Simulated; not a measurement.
# FeH2O2 monolayer: the Hubbard U worked by hand

What arithmetic lies between the response of the shell of FeH2O2 monolayer and its U?

Program: an electronic-structure code. Level of theory: LDA, U by linear response; plane waves, U on orthogonalised atomic orbitals unless named otherwise, collinear spin, no spin–orbit coupling. Results are calculated unless marked as measured.

## Step 1: Set-up

The cell holds 5 atoms: 1 Fe, 2 O and 2 H. Cell: a = 3.243 Å, b = 3.243 Å, c = 18.976 Å, α = 90.0°, β = 90.0°, γ = 120.0°. It derives from FeH2O2. one layer cut from the bulk crystal, unrelaxed, 15 A of vacuum. Vacuum lies along c.

Coordinates:

```cif
data_structure
_symmetry_space_group_name_H-M 'P 1'
_symmetry_Int_Tables_number 1
_cell_length_a 3.2433
_cell_length_b 3.2433
_cell_length_c 18.9755
_cell_angle_alpha 90.000
_cell_angle_beta 90.000
_cell_angle_gamma 120.000
_cell_volume 172.87
loop_
_atom_site_label
_atom_site_type_symbol
_atom_site_fract_x
_atom_site_fract_y
_atom_site_fract_z
_atom_site_occupancy
Fe1 Fe 0.00000 0.00000 0.50000 1
O2 O 0.66667 0.33333 0.44618 1
O3 O 0.33333 0.66667 0.55382 1
H4 H 0.33333 0.66667 0.60475 1
H5 H 0.66667 0.33333 0.39525 1
```

The cell comes from a database of computed structures, and need not be the one that the compound takes in experiment.

## Step 2: The response run

Contents of input.yaml:

```yaml
crystal:
  lattice:
    - [3.243343328, 2.89e-07, 0.0]
    - [-1.621671914, 2.808817571, 0.0]
    - [0.0, 0.0, 18.975529]
  atoms:
    - { symbol: Fe, position: [0.0, 0.0, 0.5], spin: 3.8 }
    - { symbol: O, position: [0.666666667, 0.333333333, 0.446178] }
    - { symbol: O, position: [0.333333333, 0.666666667, 0.553822] }
    - { symbol: H, position: [0.333333333, 0.666666667, 0.604754] }
    - { symbol: H, position: [0.666666667, 0.333333333, 0.395246] }
magnetization:
  spin_polarized: true
kpoints:
  mp_grid: { grid: [6, 6, 1] }
hamiltonian:
  xc: lda
  hubbard:
    sites: [{ species: Fe, l: d, u_eff: linear-response }]
    projectors: ortho-atomic
    lr: { qmesh: [3, 3, 1] }
scf:
  occupations: { method: fermi_dirac, width: 0.05 }
output:
  eigenvalues: true
```

The run is started by

```
$ dft run input.yaml --threads 4 --pin off --max-ram 8192MiB --backend cpu --events-out ev --progress --plain --runs-dir out
```

Numbers of over 12 decimals in the logs are rounded to 6 here.

Log:

```text
Engine: dft, aarch64-unknown-linux-gnu
Pseudopotentials: kind: paw
Pseudopotential: Fe, paw, valence charge 16, recommended cutoff 420 eV (normal), Fe.paw
Pseudopotential: O, paw, valence charge 6, recommended cutoff 420 eV (normal), O.paw
Pseudopotential: H, paw, valence charge 1, recommended cutoff 420 eV (normal), H.paw
Functional definition: SPW92
  exchange = slater_x
  correlation = pw_c
[...]
k-point 1 ↑: bands = [... 11 lower, -5.8768, -4.4070, -3.4708, -3.1117, -2.0205, -1.3988, 1.4143, 1.8432, ... 3 higher]
  k-point 2 ↑: bands = [... 11 lower, -5.2193, -4.7072, -4.0785, -3.6335, -2.9549, -1.3722, 2.9810, 3.2303, ... 3 higher]
  k-point 6 ↓: bands = [... 11 lower, -3.8417, -2.1492, 3.3625, 3.3625, 4.4773, 4.4773, 6.1735, 6.1735, ... 3 higher]
Occupation matrices written to <dir>
[key lines of the parts left out:]
SCF converged after 2 iterations
Magnetization: 4.0000 μB (17.0000 up, 13.0000 down)
Free energy (F): -5559.261778 eV
Fermi energy:    -0.265269 eV
```

It took 51 s on 4 threads of Arm Neoverse V1, shared host; peak memory 0.65 GiB; 3.2 min of CPU time.

The cell holds one Fe shell, so at each wavevector the bare response χ₀ and the screened one χ are single numbers (electrons per eV of shift):

| q (fractions) | weight | χ₀ | χ |
| --- | --- | --- | --- |
| 0 0 0 | 0.111 | -0.2245 | -0.1036 |
| 0 0.333 0 | 0.667 | -3.335 | -0.1578 |
| 0.333 0.333 0 | 0.222 | -4.261 | -0.181 |

## Step 3: U from the wavevectors

In the supercell that the mesh stands for, the matrices χ₀ and χ are diagonal in q. The on-site element of χ₀⁻¹ − χ⁻¹ is then the weighted mean of 1/χ₀(q) − 1/χ(q):

| q | 1/χ₀ | 1/χ | difference (eV) | × weight |
| --- | --- | --- | --- | --- |
| 0 0 0 | -4.454 | -9.653 | 5.198 | 0.578 |
| 0 0.333 0 | -0.300 | -6.337 | 6.037 | 4.025 |
| 0.333 0.333 0 | -0.235 | -5.525 | 5.290 | 1.176 |

The sum is U = 5.78 eV.

## Step 4: Summary of results

| Item | Value |
| --- | --- |
| U by hand | 5.78 eV |
| the program's plain matrix element | 5.78 eV |
| the U that it reports | 6.07 eV |

The hand sum gives 5.78 eV against the program's plain element of 5.78 eV; it reports 6.07 eV, after a correction for the finite mesh. The point q = 0 alone, where all images are shifted together, would give 5.20 eV. Inverting the averaged responses instead, 1/⟨χ₀⟩ − 1/⟨χ⟩ = 6.06 eV, leaves out how a shift on one site moves its neighbours. U belongs to the state on which the response was measured and to the projectors (ortho-atomic); the state printed in the log is the closing SCF at the computed U.

[Logs and program files are shortened in this print: banners, set-up blocks, solver, clock and traceback lines can be left out without a mark of their own.]

[Logs are printed without paths, hosts, clocks, repeated set-up lines and the standing remarks that a program may print on its own settings, such as how far it seeks lower states.]

[Hosts, paths, dates, database ids (printed as entryN), source tags and the programs' standing remarks are cut or masked in the printed files.]

[Where a cell is said to come from a database of computed structures, the database is the Materials Project.]
